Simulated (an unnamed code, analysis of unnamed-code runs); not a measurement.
# The vacancy V_S (site 2) in Li9S3N (Pm-3m) at charge +1, part 2 of 2

How does the lattice of Li9S3N (Pm-3m) respond to V_S (site 2) at charge +1, and which states lie at the filling edge? The model is a cell of 78 host atoms with 1 S taken out.

unnamed code; plane-wave PAW DFT, PBEsol; relaxation and single points of a defect supercell at fixed charge in a uniform background.

So far: Starting point; Relaxing the atoms, PBEsol.

## 3. Single point

Level of this step: plane-wave PAW DFT, PBEsol; single point of a charged defect supercell on the structure relaxed with PBEsol (unnamed code).

Defect states can disperse in a cell of this size, so the energy is taken again at a 2×2×2 shifted mesh, on the relaxed structure. This run also reports how far each state near the gap is spread, and the spin density at the nuclei.

The sampling is now a 2×2×2 shifted mesh.

Contents of qp1_M1.point/input.yaml:

```yaml
crystal:
  checkpoint: "../qp1_M1.relax_smeared.run"
  host: checkpoint
total_charge: 1
basis:
  ecutwfc: 420
  xc_grid: 2
hamiltonian:
  xc: pbesol
kpoints:
  mp_grid: { grid: [2, 2, 2], shift: [0.5, 0.5, 0.5] }
magnetization:
  spin_polarized: true
  initial_magnetization: 1
  spin_locking: { lock_magnetization: hard }
scf:
  occupations: { method: fermi_dirac, width: 0.01 }
  max_iter: 80
output:
  forces: true
  eigenvalues: true
  charged_corrections:
    epsilon: 4.54
    static_epsilon: 11.18
    defect_position: [0.666667, 0.833333, 0.5]
  eigenstates: { localisation: true }
  populations: true
  efg: {}
  band_densities: [{ bands: [v1, v1] }, { bands: [c1, c1] }]
  write_density: true
  write_potential: true
  volumetric_format: npy
  elf: true
checkpoint:
  read: "../qp1_M1.relax_smeared.run"
  write: "../qp1_M1.point.run"
  compress: false
  write_wavefunctions: false
  write_every: 100000
```

On the command line:

```console
$ dft run input.yaml --threads 4 --pin off --max-ram 7536MiB --backend cpu --events-out ev --progress --plain --runs-dir out
```

Numbers of over 12 decimals in the logs are rounded to 6 here.

Output:

```text
[...]
crystal.checkpoint: the structure is that of <dir>, a `relax` run, at its step 6: its result, under pbesol at a charge of 1 e; 77 atoms read, 0 with a starting moment; crystal.structure_sha256 for this input is
[...]
Crystal: 77 atoms, lattice volume = 973.802 Å³
Basis set: ecut = 420 eV, 19067 PW (Γ), exchange–correlation on 180×108×150 points (8 copies of the dense FFT grid, shifted against one another)
Bands: 224, of which v1, the nominal top of the filled ones, is band 147 counted from 1 (146 counted from 0)
Symmetry: 1 space group operations
[...]
k-points: 4 of 8 (time reversal used)
[...]
Starting moments: Σ|m| = 1 μB on 77 of 77 sites; this step starts from the density that it was given
[...]
iter 1 solved again at ethr=4.54e-5 eV; its pass at ethr=3.10e-3 eV (dr2=1.33e-1 eV) is discarded
[...]
SCF iter  10: F=-28359.462770 eV  HF=-28359.462770 eV  |F-HF|=5.46e-11  |Δ(HF+E_count)|=   1.15e-8  Δρ=1.60e-7 (↑1.26e-7 ↓1.60e-7)  dr2=7.98e-10  dr2_m=6.12e-11  M=1.000 μB ∫|m|=1.026 μB  ethr=2.21e-11  ⟨swp⟩=6.5  Hψ=6271  notcnv=0
SCF 1 converged in 10 iterations: F = -28359.462770 eV  dr2 = 7.98e-10
[...]
SCF converged after 10 iterations
Stability checked in part: among states of this total moment the steps that led to this state did not find it unstable. No probe was made; neither looks for a lower state of another moment (fixed_total_moment; see scf.lower_state_search)
Magnetization: 1.0000 μB (147.0000 up, 146.0000 down)
Absolute magnetization: 1.0265 μB (∫|ρ↑−ρ↓|, with the PAW one-centre terms)
[...]
Per-site moments (μB) at R_I (Å): [(7.498375769888688e-5, 0.850537), (7.43161405529582e-5, 0.850834), (0.00852852, 0.833635), [... 74 left out ...]
Free energy (F): -28359.462770 eV
[...]
Internal energy: -28359.462770 eV  (E = F + TS)
E sigma→0 (E₀):  -28359.462770 eV
Fermi energy:    4.881480 (↑ 5.457640, ↓ 4.360096) eV
[...]
--- Forces (eV/Å), atoms counted from 1 ---
  atom   1  Li    -0.00196066    -0.00041759    -0.07223896
  atom   2  Li    -0.00111695     0.00133686    -0.07036956
  atom   3  Li    -0.01681019     0.01643304     0.04106121
  [... 5 atoms left out ...]
  atom   9  Li    -0.02514684    -0.02574427     0.07158276
  [... 11 atoms left out ...]
  atom  21  Li    -0.00059240    -0.00369336     0.02872444
  [... 2 atoms left out ...]
  atom  24  Li     0.01617326    -0.01660498     0.04046493
  [... 1 atom left out ...]
  atom  26  Li     0.02379351     0.02477730     0.07404688
  [... 17 atoms left out ...]
  atom  44  Li     0.02543165     0.02428877    -0.07421911
  [... 6 atoms left out ...]
  atom  51  Li     0.01757838    -0.01783566    -0.04200472
  [... 2 atoms left out ...]
  atom  54  Li    -0.01741127     0.01740479    -0.04133411
  [... 2 atoms left out ...]
  atom  57  Li    -0.02520237    -0.02486060    -0.07495379
  [... 2 atoms left out ...]
  atom  60  Li    -0.00068203     0.00003327    -0.02899022
  [... 17 atoms left out ...]
  max |Σ_I F_I| component: 4.65e-7 eV/Å
--- PAW observables at the nuclei: V_zz in 10²¹ V/m², potentials from the cell's mean, atoms counted from 1 ---
  [... 4 lines on atoms farther from the defect left out ...]
  atom   3  Li V_zz =    -0.325268   η = 0.4688   by run symmetry: allowed
            electrostatic potential = -165.722961 V   contact ρ = 93.130551 e/Å³   contact ρ_s (e/Å³): all electrons +0.028298, valence +0.026615
  [... 10 lines on atoms farther from the defect left out ...]
  atom   9  Li V_zz =    -0.336671   η = 0.4476   by run symmetry: allowed
[...]
atom  21  Li V_zz =    +0.029599   η = 0.1283   by run symmetry: allowed
[...]
atom  24  Li V_zz =    -0.325382   η = 0.4662   by run symmetry: allowed
[...]
atom  26  Li V_zz =    -0.336061   η = 0.4497   by run symmetry: allowed
[...]
atom  44  Li V_zz =    -0.336256   η = 0.4498   by run symmetry: allowed
[...]
atom  51  Li V_zz =    -0.325490   η = 0.4708   by run symmetry: allowed
[...]
atom  54  Li V_zz =    -0.325406   η = 0.4677   by run symmetry: allowed
[...]
atom  57  Li V_zz =    -0.336110   η = 0.4512   by run symmetry: allowed
[...]
atom  60  Li V_zz =    +0.028261   η = 0.1925   by run symmetry: allowed
[...]
--- Charged-cell corrections in eV (Makov–Payne, q = +1.000 e, ε = 4.540 of the electrons, 11.180 with the ions) ---
[...]
E_corr1          = +0.431397  (monopole, q²α_M/2εL)
  F Makov-Payne    = n/a  (the rows are of the electrons' constant alone; dft place-levels tells what screens the charge)
[...]
--- Band table (eV; the first three rows and the last of 8) ---
[...]
[... further k-points left out ...]
--- Löwdin populations: 77 sites ---
  site symbol       q [e]    m [muB]
     0     Li      2.3612     0.0016
     1     Li      2.3612     0.0016
     2     Li      2.3895     0.0576
  [... 5 atoms left out ...]
     8     Li      2.3892     0.0567
  [... 11 atoms left out ...]
    20     Li      2.3856     0.0378
  [... 2 atoms left out ...]
    23     Li      2.3896     0.0578
  [... 1 atom left out ...]
    25     Li      2.3893     0.0567
  [... 17 atoms left out ...]
    43     Li      2.3892     0.0566
  [... 6 atoms left out ...]
    50     Li      2.3893     0.0572
  [... 2 atoms left out ...]
    53     Li      2.3894     0.0575
  [... 2 atoms left out ...]
    56     Li      2.3892     0.0565
  [... 2 atoms left out ...]
    59     Li      2.3857     0.0381
  [... 17 atoms left out ...]
  spilling = 0.016403 (of n_electrons = 293.000000)
--- Band densities, each state counted as filled ---
  window                                       electrons  max residual (eV)  cut levels
  bands: [v1, v1]                    1.000000 + 1.000000             2.3e-4           0
  bands: [c1, c1]                    1.000000 + 1.000000             1.6e-4           0
```

Run time: 1.9 min. Hardware: 4 threads of Intel Xeon Platinum 8488C (Sapphire Rapids), shared host; peak memory 4.6 GiB.

In the SCF lines HF is the Harris–Foulkes energy and dr2 the Hartree energy of the density residual, in eV; the loop may stop once dr2 is under the threshold and the program's other checks hold. Hψ counts applications of the Hamiltonian.

Under PBEsol at a 2×2×2 shifted mesh the largest force component on this structure is 0.07 eV/Å.

From eigenstates.tsv, first k-point; energies on the run's zero. The participation number counts the atoms that a state is spread over, of 77; bands count from 0.

```tsv
spin	band	energy (eV)	occupation	participation	largest share on	share
down	140	3.273	1.00	13.2	N38	0.15
down	141	3.282	1.00	15.8	N37	0.13
down	142	3.304	1.00	14.3	N39	0.14
down	143	3.309	1.00	15.9	N38	0.14
down	144	3.342	1.00	10.6	N37	0.18
down	145	3.353	1.00	14.9	N38	0.16
down	146	5.372	0.00	18.3	Li24	0.08
down	147	6.711	0.00	69.4	Li24	0.02
down	148	6.831	0.00	65.0	Li26	0.04
down	149	7.068	0.00	60.7	Li24	0.03
down	150	7.133	0.00	38.5	Li21	0.07
up	141	3.275	1.00	14.8	N37	0.15
up	142	3.301	1.00	14.2	N39	0.14
up	143	3.305	1.00	16.2	N38	0.14
up	144	3.338	1.00	11.2	N37	0.17
up	145	3.348	1.00	13.4	N38	0.17
up	146	4.436	1.00	18.9	Li24	0.08
up	147	6.603	0.00	54.5	Li24	0.04
up	148	6.665	0.00	34.1	Li21	0.07
up	149	6.812	0.00	40.6	Li44	0.07
up	150	6.858	0.00	37.2	Li54	0.07
up	151	7.172	0.00	68.8	Li12	0.02
```

Under PBEsol at the first k-point of a 2×2×2 shifted mesh, the highest filled state is spin up, spread over 19 of 77 atoms, and the lowest empty one, 0.94 eV above it, is spin down, spread over 18 of 77 atoms.

Valence electrons by atom (Löwdin), nearest atoms first, with the excess over far atoms of the same element, which can also hold differences between inequivalent host sites (the log counts sites from 0):

```tsv
atom	distance from the centre (Å)	electrons	excess
Li24	2.60	2.390	0.028
Li51	2.61	2.389	0.028
Li3	2.61	2.390	0.028
Li26	2.61	2.389	0.028
Li54	2.61	2.389	0.028
Li9	2.61	2.389	0.028
Li57	2.61	2.389	0.028
Li44	2.61	2.389	0.028
```

The atoms' spheres hold 0.18 of the 1 μB, none over 0.02 μB.

Contact couplings A = (2/3) μ0 ge μB gN μN ρs / (2S h), for each element's most abundant magnetic isotope:

```tsv
atom	isotope	distance from the centre (Å)	contact spin density (e/Å³)	A (MHz)
Li60	7Li	2.91	0.0334	8.6
Li21	7Li	2.91	0.0331	8.5
Li24	7Li	2.60	0.0284	7.3
Li3	7Li	2.61	0.0283	7.3
Li54	7Li	2.61	0.0281	7.2
Li51	7Li	2.61	0.0279	7.2
Li9	7Li	2.61	0.0204	5.3
Li26	7Li	2.61	0.0204	5.3
Li44	7Li	2.61	0.0203	5.2
Li57	7Li	2.61	0.0202	5.2
```

Spin density in the bc plane at fractional x = 0.667, through the centre, with atoms of Li and S and N within 0.45 Å of it.

Values in units of 1e-2 e/Å³, 13 rows by 16 columns, each cell a mean:
```
0.0 0.0 0.0 0.0 0.1 0.1 0.1 0.0 0.0 0.0 0.0 0.0 0.0 0.0 0.0 0.0
0.0 0.0 0.0 0.0 0.0 0.0 0.0 0.0 0.0 0.0 0.0 0.0 0.0 0.0 0.0 0.0
0.0 0.0 0.0 0.0 0.0 0.0 0.0 0.0 0.0 0.0 0.0 0.0 0.0 0.2 0.1 0.0
0.1 0.0 0.1 0.1 0.1 0.1 0.1 0.1 0.1 0.0 0.1 0.3 0.5 0.6 0.5 0.3
0.7 0.2 0.3 0.2 0.1 0.1 0.1 0.2 0.3 0.2 0.7 1.3 1.8 2.0 1.8 1.4
1.8 0.9 0.2 0.1 0.2 0.0 0.1 0.1 0.2 0.8 1.7 2.4 2.9 3.0 2.9 2.5
2.1 1.2 0.4 0.2 0.8 0.4 0.8 0.2 0.3 1.1 2.0 2.7 3.1 3.3 3.2 2.8
1.6 0.7 0.2 0.1 0.1 0.0 0.1 0.1 0.2 0.7 1.5 2.2 2.7 2.9 2.7 2.3
0.5 0.1 0.2 0.2 0.1 0.1 0.1 0.2 0.2 0.1 0.5 1.0 1.5 1.7 1.5 1.1
0.0 0.0 0.1 0.1 0.1 0.1 0.1 0.1 0.1 0.0 0.0 0.1 0.2 0.4 0.2 0.1
0.0 0.0 0.0 0.0 0.0 0.0 0.0 0.0 0.0 0.0 0.0 0.0 0.0 0.2 0.0 0.0
0.0 0.0 0.0 0.0 0.0 0.0 0.0 0.0 0.0 0.0 0.0 0.0 0.0 0.0 0.0 0.0
0.0 0.0 0.0 0.0 0.1 0.1 0.1 0.0 0.0 0.0 0.0 0.0 0.0 0.0 0.0 0.0
```
Columns run along b (7.7 Å), rows up along c (10.9 Å). Atoms in or near the plane, at fractional coordinates: Li at (0.54, 0.38), Li at (0.12, 0.11), Li at (0.55, 0.11), Li at (0.83, 0.23), Li at (0.13, 0.38), S at (0.83, 0.00), N at (0.33, 0.00), Li at (0.55, 0.89), Li at (0.13, 0.62), Li at (0.54, 0.62), Li at (0.83, 0.77), Li at (0.12, 0.89), N at (0.33, 0.50).

ELF of down spins in the bc plane at fractional x = 0.667, through the centre, with atoms of Li and S and N within 0.45 Å of it. It is the smooth field of the valence electrons, not physical close to the nuclei.

Ten even steps from '0' (0.04 × 1e-1) to '9' (9.84 × 1e-1), each cell a mean:
```
5101587568620048863588
1264157886236216888887
0599126663179602577763
0133002331024100111110
0000000000000000036400
1110000000001110079810
1100000000000110026300
0011001110011000000000
0288303541189400000000
0398226773179500000000
0011278787311000000000
0024786258752000000000
0002587568631000000000
0143157886125100000000
0499315662289600000000
0155102320045100000000
1000000000000000001000
1110000000001110059600
1100000000000110069710
0000001110000000012100
0276114541058401344431
0498137774169604788875
3021278787312127887788
6202686258730158840388
```
Columns run along b (7.7 Å), rows up along c (10.9 Å). Atoms in or near the plane, at fractional coordinates: Li at (0.54, 0.38), Li at (0.12, 0.11), Li at (0.55, 0.11), Li at (0.83, 0.23), Li at (0.13, 0.38), S at (0.83, 0.00), N at (0.33, 0.00), Li at (0.55, 0.89), Li at (0.13, 0.62), Li at (0.54, 0.62), Li at (0.83, 0.77), Li at (0.12, 0.89), N at (0.33, 0.50).

Electrostatic potential energy in the bc plane at fractional x = 0.667, through the centre, with atoms of Li and S and N within 0.45 Å of it. With pseudopotentials it is smooth inside the atoms' cores, unlike the true potential.

Ten even steps from '0' (-34 eV) to '9' (8 eV), each cell a mean:
```
9888982017988898500038
8634798789843589864579
8411599999620379998999
8755799999865689988889
9999999999998999853478
9999999999999999730268
9999999999999999864579
9876899999876899988899
8521589999621589999999
8521589999621589999999
9877896458877899999999
9999971006999999999999
9989982017998999999999
8754798789754689999999
8511489999510489999999
8743689999743689999999
9988999999988899887789
9999999999999999742378
9999999999999999730268
9878899999987899865689
8533699999742489998999
8411699999720379987899
8756896459865788731268
9989971006998998402028
```
Columns run along b (7.7 Å; values clipped at the 3rd and 97th percentile), rows up along c (10.9 Å). Atoms in or near the plane, at fractional coordinates: Li at (0.54, 0.38), Li at (0.12, 0.11), Li at (0.55, 0.11), Li at (0.83, 0.23), Li at (0.13, 0.38), S at (0.83, 0.00), N at (0.33, 0.00), Li at (0.55, 0.89), Li at (0.13, 0.62), Li at (0.54, 0.62), Li at (0.83, 0.77), Li at (0.12, 0.89), N at (0.33, 0.50).

From the caveats of place-levels on the PBEsol run of this state at a 2×2×2 shifted mesh, each cut to its opening words:

- charge +1 (1 μB): its sublattices stand up to 0.0116 Å off the host's, which by the two runs' forces adds about +0.01 eV to its energy against the host's, and moves the band [...]

## 4. Results

* charge: +1
* total moment: 1.00 μB, locked in the input
* energy gained in the first finished relaxation of this state as set up: 0.59 eV, from the randomly displaced start
* largest displacement from the ideal sites: 0.18 Å
* atoms nearest to the centre: Li 2.60, Li 2.61, Li 2.61, Li 2.61, Li 2.61, Li 2.61, Li 2.61, Li 2.61 Å
* correction by place-levels, image charge and alignment (PBEsol): -0.05 eV
* highest filled state at the first k-point: spin up, spread over 19 of 77 atoms
* lowest empty state at the first k-point: 0.94 eV above it, spin down, spread over 18 of 77 atoms
* largest contact hyperfine coupling: 8.6 MHz (7Li, Li60)

What this shows: At charge +1 the cell relaxes by 0.59 eV from its start (a figure that depends in part on that start) in its first finished relaxation; after the last one (PBEsol) atoms stand up to 0.18 Å from the ideal sites; at the first k-point the highest filled state is spread over 19 of 77 atoms and the lowest empty one lies 0.94 eV above it. place-levels (PBEsol) holds charge +1 at 1 μB, and puts (+1/0) at 1.29 eV above the valence top, with a gap of 2.35 eV. The energy fell by 0.595 eV from the randomly displaced start; against the sites as typed, Li21 ends farthest off, by 0.18 Å. Against a neutral run at the same places, place-levels reads the difference in charge as narrow (1.15 Å where it is widest against the cell, wide from 1.27 Å); the carrier so read can be that of either run. What this leaves open: the images are only 7.7 Å apart; PBEsol makes the gap too small and tends to spread out bound carriers.

[Logs are printed without paths, hosts, clocks, repeated set-up lines and the standing remarks that a program may print on its own settings, such as how far it seeks lower states.]

[Hosts, paths, dates, database ids (printed as entryN), source tags and the programs' standing remarks are cut or masked in the printed files.]

[A defect's name tells the site on which it was built; relaxed atoms can leave that site.]

[For some hosts the program warned that the k-mesh of the response run may be too coarse for force constants and the static dielectric constant; such warnings are not shown here.]
